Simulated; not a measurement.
## Where H_i (bond centre, by O) puts its levels in the gap of Al2O3 (R-3c)

Wanted: the transition levels of a hydrogen interstitial in Al2O3 (R-3c), from a cell of 80 host atoms with 1 H put in.

Program: an electronic-structure code. Level of theory: place-levels on PBE runs: charge-transition levels and formation energies with image-charge correction and potential alignment at the atomic sites; PAW set soft_1. Results are calculated unless marked as measured.

**Measured values to reproduce.**

For Al2O3, alpha (corundum) (high-purity reference sample), “Multi-petahertz electron interference in Cr:Al2O3 solid-state material” (2018, pmc:5906618) quotes earlier work: band gap (optical band gap of host from absorption) 8.7 eV [literature value quoted for a high-purity sample; optical absorption edge, temperature …].

### 1. The structure

The cell holds 81 atoms: 32 Al, 48 O and 1 H. Its edges and angles: a = 10.361 Å, b = 10.361 Å, c = 10.361 Å, α = 55.3°, β = 55.3°, γ = 55.3°. It derives from Al2O3 (space group R-3c). Nearest the centre at fractional (0.526, 0.352, 0.449): H81 at 0.00 Å, Al2 at 0.94 Å, O49 at 0.94 Å, O18 at 2.15 Å, O47 at 2.21 Å, O20 at 2.25 Å, O26 at 2.25 Å, Al53 at 2.25 Å.

Known beforehand: the electronic dielectric constant, (3.29, 3.29, 3.26), and the static one, (9.66, 9.66, 11.75), from a response run on this crystal (DFPT, PBEsol) at that run's own cell.

The cell's shortest repeat is 9.6 Å.

### 2. The runs of each charge state

A transition level is the Fermi level at which two charge states cost the same, so each charge needs its own total energy, at its own relaxed structure.

Each atom starts 0.05 Å or so off its site in a random direction. Forces are taken at the zone centre alone. The cell holds 1 electron more than the neutral one, with a uniform background that keeps it neutral on the whole.

The sampling was tested on the host first: at the k-points planned (1x1x1 Gamma-centred) its energy lies 0.006 eV an atom from the dense-mesh value, under the bound of 0.02 eV set for this test; that bounds the host's error, not the defect's.

One of the inputs; charge, spin and start change from state to state.

Contents of qm1.relax_smeared/input.yaml:

```yaml
crystal:
  lattice:
    - [4.80788353, 2.77583285, 8.7484142]
    - [-4.80788353, 2.77583285, 8.7484142]
    - [0.0, -5.5516657, 8.7484142]
  atoms:
    - { symbol: Al, position: [0.32394385, 0.32394385, 0.32394385] }
    - { symbol: Al, position: [0.42605615, 0.42605615, 0.42605615] }
[... 8 atom lines left out ...]
    - { symbol: Al, position: [0.32394385, 0.32394385, 0.82394385] }
[... 4 atom lines left out ...]
    - { symbol: O, position: [0.47192543, 0.125, 0.77807457] }
[... 1 atom line left out ...]
    - { symbol: O, position: [0.375, 0.22192543, 0.52807457] }
[... 1 atom line left out ...]
    - { symbol: O, position: [0.27807457, 0.47192543, 0.625] }
[... 4 atom lines left out ...]
    - { symbol: O, position: [0.22192543, 0.52807457, 0.375] }
    - { symbol: O, position: [0.47192543, 0.625, 0.27807457] }
[... 14 atom lines left out ...]
    - { symbol: Al, position: [0.82394385, 0.32394385, 0.32394385] }
[... 3 atom lines left out ...]
    - { symbol: O, position: [0.72192543, 0.02807457, 0.375] }
[... 1 atom line left out ...]
    - { symbol: O, position: [0.52807457, 0.375, 0.22192543] }
[... 1 atom line left out ...]
    - { symbol: O, position: [0.625, 0.27807457, 0.47192543] }
    - { symbol: O, position: [0.77807457, 0.47192543, 0.125] }
[... 2 atom lines left out ...]
    - { symbol: Al, position: [0.57394385, 0.07394385, 0.57394385] }
    - { symbol: Al, position: [0.67605615, 0.17605615, 0.67605615] }
[... 2 atom lines left out ...]
    - { symbol: O, position: [0.52807457, 0.375, 0.72192543] }
[... 5 atom lines left out ...]
    - { symbol: Al, position: [0.57394385, 0.57394385, 0.07394385] }
[... 1 atom line left out ...]
    - { symbol: O, position: [0.72192543, 0.52807457, 0.375] }
[... 14 atom lines left out ...]
    - { symbol: O, position: [0.77807457, 0.97192543, 0.625] }
    - { symbol: H, position: [0.525524, 0.35206, 0.448988] }
  host:
    repeats: [2, 2, 2]
    atoms:
      - { symbol: Al, position: [0.64788771, 0.64788771, 0.64788771] }
      - { symbol: Al, position: [0.85211229, 0.85211229, 0.85211229] }
      # ... 8 more atoms of the perfect host
total_charge: -1
basis:
  ecutwfc: 420
  xc_grid: 2
hamiltonian:
  xc: pbe
  pseudopotentials: { kind: paw, paw: { folder: soft_1 } }
kpoints:
  mp_grid: { grid: [1, 1, 1] }
scf:
  occupations: { method: fermi_dirac, width: 0.01 }
  max_iter: 80
output:
  forces: true
  charged_corrections:
    epsilon: [3.29, 3.29, 3.26]
    static_epsilon: [9.66, 9.66, 11.75]
    defect_position: [0.525524, 0.35206, 0.448988]
relax:
  f_tol: 0.01
  max_steps: 80
  random_displacement: { amplitude: 0.05, seed: 3669 }
checkpoint:
  write: "../qm1.relax_smeared.run"
  compress: false
  write_wavefunctions: true
  write_every: 100000
```

Launch:

```bash
> dft run input.yaml --threads 4 --pin off --max-ram 7536MiB --backend cpu --events-out ev --progress --plain --runs-dir out
```

The run of this state that the levels use, under PBE:

Contents of qm1.point/input.yaml:

```yaml
crystal:
  checkpoint: "../qm1.relax_smeared.run"
  host: checkpoint
total_charge: -1
basis:
  ecutwfc: 420
  xc_grid: 2
hamiltonian:
  xc: pbe
  pseudopotentials: { kind: paw, paw: { folder: soft_1 } }
kpoints:
  mp_grid: { grid: [1, 1, 1] }
scf:
  occupations: { method: fermi_dirac, width: 0.01 }
  max_iter: 80
output:
  forces: true
  eigenvalues: true
  charged_corrections:
    epsilon: [3.29, 3.29, 3.26]
    static_epsilon: [9.66, 9.66, 11.75]
    defect_position: [0.525524, 0.35206, 0.448988]
  eigenstates: { localisation: true }
  populations: true
  band_densities: [{ bands: [v1, v1] }, { bands: [c1, c1] }]
  write_density: true
  write_potential: true
  volumetric_format: npy
  elf: true
checkpoint:
  read: "../qm1.relax_smeared.run"
  write: "../qm1.point.run"
  compress: false
  write_wavefunctions: false
  write_every: 100000
```

Relaxations under PBE at the zone centre alone; times on 4 threads of Arm Neoverse V2, shared host:

```tsv
charge	moment (μB)	occupations	outcome	steps	largest displacement against the far atoms (Å)	time
−1	0	fermi-dirac	converged	15	1.73	54 s
+1	0	fermi-dirac	converged	14	1.29	50 s
```

Single points under PBE at the zone centre alone; times on 4 threads of Arm Neoverse V2, shared host:

```tsv
charge	moment (μB)	occupations	outcome	time
−1	0	fermi-dirac	converged	3.8 s
+1	0	fermi-dirac	converged	3.9 s
```

Distances (Å) from H81 to the nearest atoms after relaxation with PBE:

```tsv
charge	moment (μB)	1.	2.	3.	4.	5.	6.
−1	0	Al 1.67	Al 1.67	O 2.15	O 2.15	O 2.15	O 2.15
+1	0	O 1.01	O 1.72	Al 2.05	Al 2.13	O 2.17	O 2.32
```

### 3. Levels against the band edges, PBE

A charged cell interacts with its images and the background, and its potential has another zero than the host's. place-levels removes the first by a point-charge model, screened by the static dielectric constant since the ions have relaxed around the charge, and the second by comparing potentials at atoms far from the defect.

The host is a run of the defect-free crystal in the same cutoffs, grids and k-points, so that basis and sampling errors cancel in part in the differences. The host is run in a cell of 10 atoms on a matching mesh. Its band edges are searched through the zone by a band path, so the gap is smaller than, or equal to, that on the mesh. Chemical potentials are energies per atom of H (H2 molecule), run with the same functional and cutoff.

Contents of levels.point.yaml:

```yaml
host:
  run: host.point.run
states: [qm1.point.run, qp1.point.run]
geometry_from:
  qm1.point.run: qm1.relax_smeared.run
  qp1.point.run: qp1.relax_smeared.run
  host.point.run: host.relax.run
chemical_potentials:
  H:
    energy: -15.871965
    dataset: "<sha256 of the dataset>"
epsilon: [3.29, 3.29, 3.26]
static_epsilon: [9.66, 9.66, 11.75]
vertical:
  - { from: qm1.point.run, to: qm1.point_neutral.run }
  - { from: qp1.point.run, to: qp1.point_neutral.run }
```

Launch:

```bash
> dft place-levels levels.point.yaml -- --threads 4 --pin off --max-ram 7536MiB
```

Numbers of over 12 decimals in the logs are rounded to 6 here.

The log of the run:

```text
[... repeated set-up lines and file paths are left out, and long positions are rounded to six places ...]
(+1/-1) 4.162 eV above the valence edge, 1.689 eV under the conduction edge
formation energy of charge +1: -1.221 eV with the Fermi level at the valence edge
formation energy of charge -1: +7.102 eV with the Fermi level at the valence edge
vertical -1 to 0: no energy, since no alignment is typed
  the change from vertical[0].from (qm1.point.run) to vertical[0].to (qm1.point_neutral.run): by its potential at epsilon [3.29, 3.29, 3.26] it stands at 0.500 0.498 0.500, with an rms radius of about 1.7 Å (1.0 1.0 1.0 Å across the planes of the cell's [...]
vertical +1 to 0: no energy, since no alignment is typed
  the change from vertical[1].from (qp1.point.run) to vertical[1].to (qp1.point_neutral.run): by its potential at epsilon [3.29, 3.29, 3.26] it stands at 0.591 0.270 0.569, with an rms radius of about 5.5 Å (3.2 3.2 3.2 Å across the planes of the cell's [...]
  edges by pbe, gap 5.851 eV; the host is sampled to repeats of 9.62 Å
  the defect's cells are sampled to repeats of 9.62 Å, like sampling
  charge +1: -44581.2396 eV with its correction of +0.237 eV, at epsilon [9.66, 9.66, 11.75], aligned at sites: +0.0097 eV, mean over 28 atomic sites at or beyond 4.81 Å from the defect at [0.5255, 0.3521, 0.4490], with +0.000000 for the charge's moments and [...]
  charge -1: -44558.2381 eV with its correction of +0.126 eV, at epsilon [9.66, 9.66, 11.75], aligned at sites: +0.1007 eV, mean over 28 atomic sites at or beyond 4.81 Å from the defect at [0.5255, 0.3521, 0.4490], with -0.004803 for the charge's moments and [...]
  of states[1] (qp1.point.run): it parts from the run at its places by a charge that spreads by about 3.2 Å along one vector (1.4 Å or more is wide), by its potential at epsilon [3.29, 3.29, 3.26], taken for that of held ions (one typed too small widens it), [...]
  of states[0] (qm1.point.run): its only k-point is the zone centre, where a defect's energies can be off by tenths of an eV or more: see "From the zone centre to a mesh" in the quickstart; [...]
  of vertical[0].from (qm1.point.run): its only k-point is the zone centre, where a defect's energies can be off by tenths of an eV or more: see "From the zone centre to a mesh" in the quickstart; [...]
  of vertical[0].to (qm1.point_neutral.run): its only k-point is the zone centre, where a defect's energies can be off by tenths of an eV or more: see "From the zone centre to a mesh" in the quickstart; [...]
  of vertical[1].from (qp1.point.run): its only k-point is the zone centre, where a defect's energies can be off by tenths of an eV or more: see "From the zone centre to a mesh" in the quickstart; [...]
  of vertical[1].to (qp1.point_neutral.run): its only k-point is the zone centre, where a defect's energies can be off by tenths of an eV or more: see "From the zone centre to a mesh" in the quickstart; [...]
```

The job ended after 0.22 s (4 threads of Arm Neoverse V2, shared host).

Levels between the charges placed, in eV above the valence top:

```tsv
	gap (eV)	(+1/−1)
PBE	5.85	4.16
```

Corrections by state:

```tsv
charge	moment (μB)	image terms and alignment (eV)	band filling (eV)	ε used	over the lowest of its charge, as the program ranks them, band filling apart (eV)
+1	0.0	0.237	-	principal values (9.66, 9.66, 11.75)	0.000
−1	0.0	0.126	-	principal values (9.66, 9.66, 11.75)	0.000
```

The charged structures listed were also run neutral, and place-levels reads from each pair, by the potential or the spins, how wide the charge is by which they differ; that can be the carrier of either run.

```tsv
charge	rms radius (Å)	spread where it is widest against the cell (Å)	wide from (Å)	reading
+1	5.5	3.16	1.37	wide
−1	1.7	0.97	1.37	narrow
```

The neutral runs of these pairs need not share the spin of the lowest neutral state, and very wide values only mean spread over the cell.

From the program's caveats on the states, each cut to its opening words:

- charge +1: it parts from the run at its places by a charge that spreads by about 3.2 Å along one vector (1.4 Å or more is wide), by its potential at epsilon [3.29, 3.29, [...]
- charge +1, −1: its only k-point is the zone centre, where a defect's energies can be off by tenths of an eV or more
- charge +1: its displacements don't fall off away from the defect: farther atoms stand 0.012 Å off the host's places
- charge −1: the far atoms show a dipole or second moment of the defect's charge, for which the correction takes or leaves out 0.122 eV: further moments aren't read, and [...]
- charge −1: its displacements don't fall off away from the defect: farther atoms stand 0.025 Å off the host's places

The host's formation energy from the elements is -2.977 eV per atom; it sets how far the chemical potentials can move.

Limit set by the element alone; other compounds of these elements are not counted. Chemical potentials from the elements' reference states: Al 0.00 eV, O -4.96 eV, H 0.00 eV. Formation energies (Al-rich), with the Fermi level at the valence top and at the conduction bottom (gap 5.85 eV):

```tsv
charge	at valence top (eV)	at conduction bottom (eV)	correction included (eV)
+1	-1.22	4.63	0.24
−1	7.10	1.25	0.13
```

(Fermi level (eV), lowest formation energy (eV)): (0.00, -1.22), (0.53, -0.69), (1.06, -0.16), (1.59, 0.37), (2.13, 0.90), (2.66, 1.44), (3.19, 1.97), (3.72, 2.50), (4.26, 2.85), (4.79, 2.31), (5.32, 1.78), (5.85, 1.25)

Limit set by the element alone; other compounds of these elements are not counted. Chemical potentials from the elements' reference states: O 0.00 eV, Al -7.44 eV, H 0.00 eV. Formation energies (O-rich), with the Fermi level at the valence top and at the conduction bottom (gap 5.85 eV):

```tsv
charge	at valence top (eV)	at conduction bottom (eV)	correction included (eV)
+1	-1.22	4.63	0.24
−1	7.10	1.25	0.13
```

Fermi level (eV), lowest formation energy (eV) and a bar from the least value:
```
     0.00      -1.22 
     0.53      -0.69 ####
     1.06      -0.16 ########
     1.59       0.37 ############
     2.13       0.90 ################
     2.66       1.44 ####################
     3.19       1.97 ########################
     3.72       2.50 ###########################
     4.26       2.85 ##############################
     4.79       2.31 ##########################
     5.32       1.78 ######################
     5.85       1.25 ##################
```

### 4. Summary of results

* gap of the host: 5.85 eV (PBE)
* level (plus 1/minus 1): 4.16 eV above the valence top
* lowest of the charges placed, just above the valence top (0.02 eV): +1
* lowest of the charges placed, just below the conduction bottom (0.02 eV): −1
* lowest formation energy at mid-gap of the charges run, Al-rich: 1.70 eV
* lowest formation energy at mid-gap of the charges run, O-rich: 1.70 eV

**Reading.** Of the charges placed (−1 and +1), the lowest changes at 4.16 eV (+1/−1) above the valence top, in a gap of 5.85 eV. Charge 0 is missing from the list. Charges above +1 and below −1 were not placed, so these runs say nothing of levels that involve them. States placed: +1 at 0 μB; −1 at 0 μB. Other spin states or structures, where not listed, weren't placed. At charge −1 and +1 the atom put in ends up to 1.7 Å from its starting place, so the name tells the start alone and the levels can join different sites. H is taken at its element; compounds, which aren't counted here, bound the chemical potentials and would shift these formation energies. Limits: sampling at the zone centre alone can move energies of charged and open-shell states by tenths of an eV or more in cells of this size; PBE makes the gap too small and tends to spread out bound carriers; where a gas molecule sets a chemical potential or the host's formation energy, its binding is uncorrected.

Calculation against experiment:

| quantity | measured | PBE |
| --- | --- | --- |
| band gap (least gap of the host; the measured gap is an optical one, which needn't be the least gap) (eV) | 8.7 | 5.85 (-2.85 eV) |

Measured values from pmc:5906618 (2018).

How well it matches: The band gap is off by -2.85 eV: a clear miss. Local and semilocal functionals usually give gaps below the measured ones. An optical gap can lie under the band gap by the exciton's binding. Zero-point and thermal motion shift the measured gap.

[Logs are printed without paths, hosts, clocks, repeated set-up lines and the standing remarks that a program may print on its own settings, such as how far it seeks lower states.]

[Hosts, paths, dates, database ids (printed as entryN), source tags and the programs' standing remarks are cut or masked in the printed files.]

[Where a table of states has a column of steps, it counts the stored structures, which are thinned; the runs took as many ionic steps or more.]

[A defect's name tells the site on which it was built; relaxed atoms can leave that site.]

[For some hosts the program warned that the k-mesh of the response run may be too coarse for force constants and the static dielectric constant; such warnings are not shown here.]
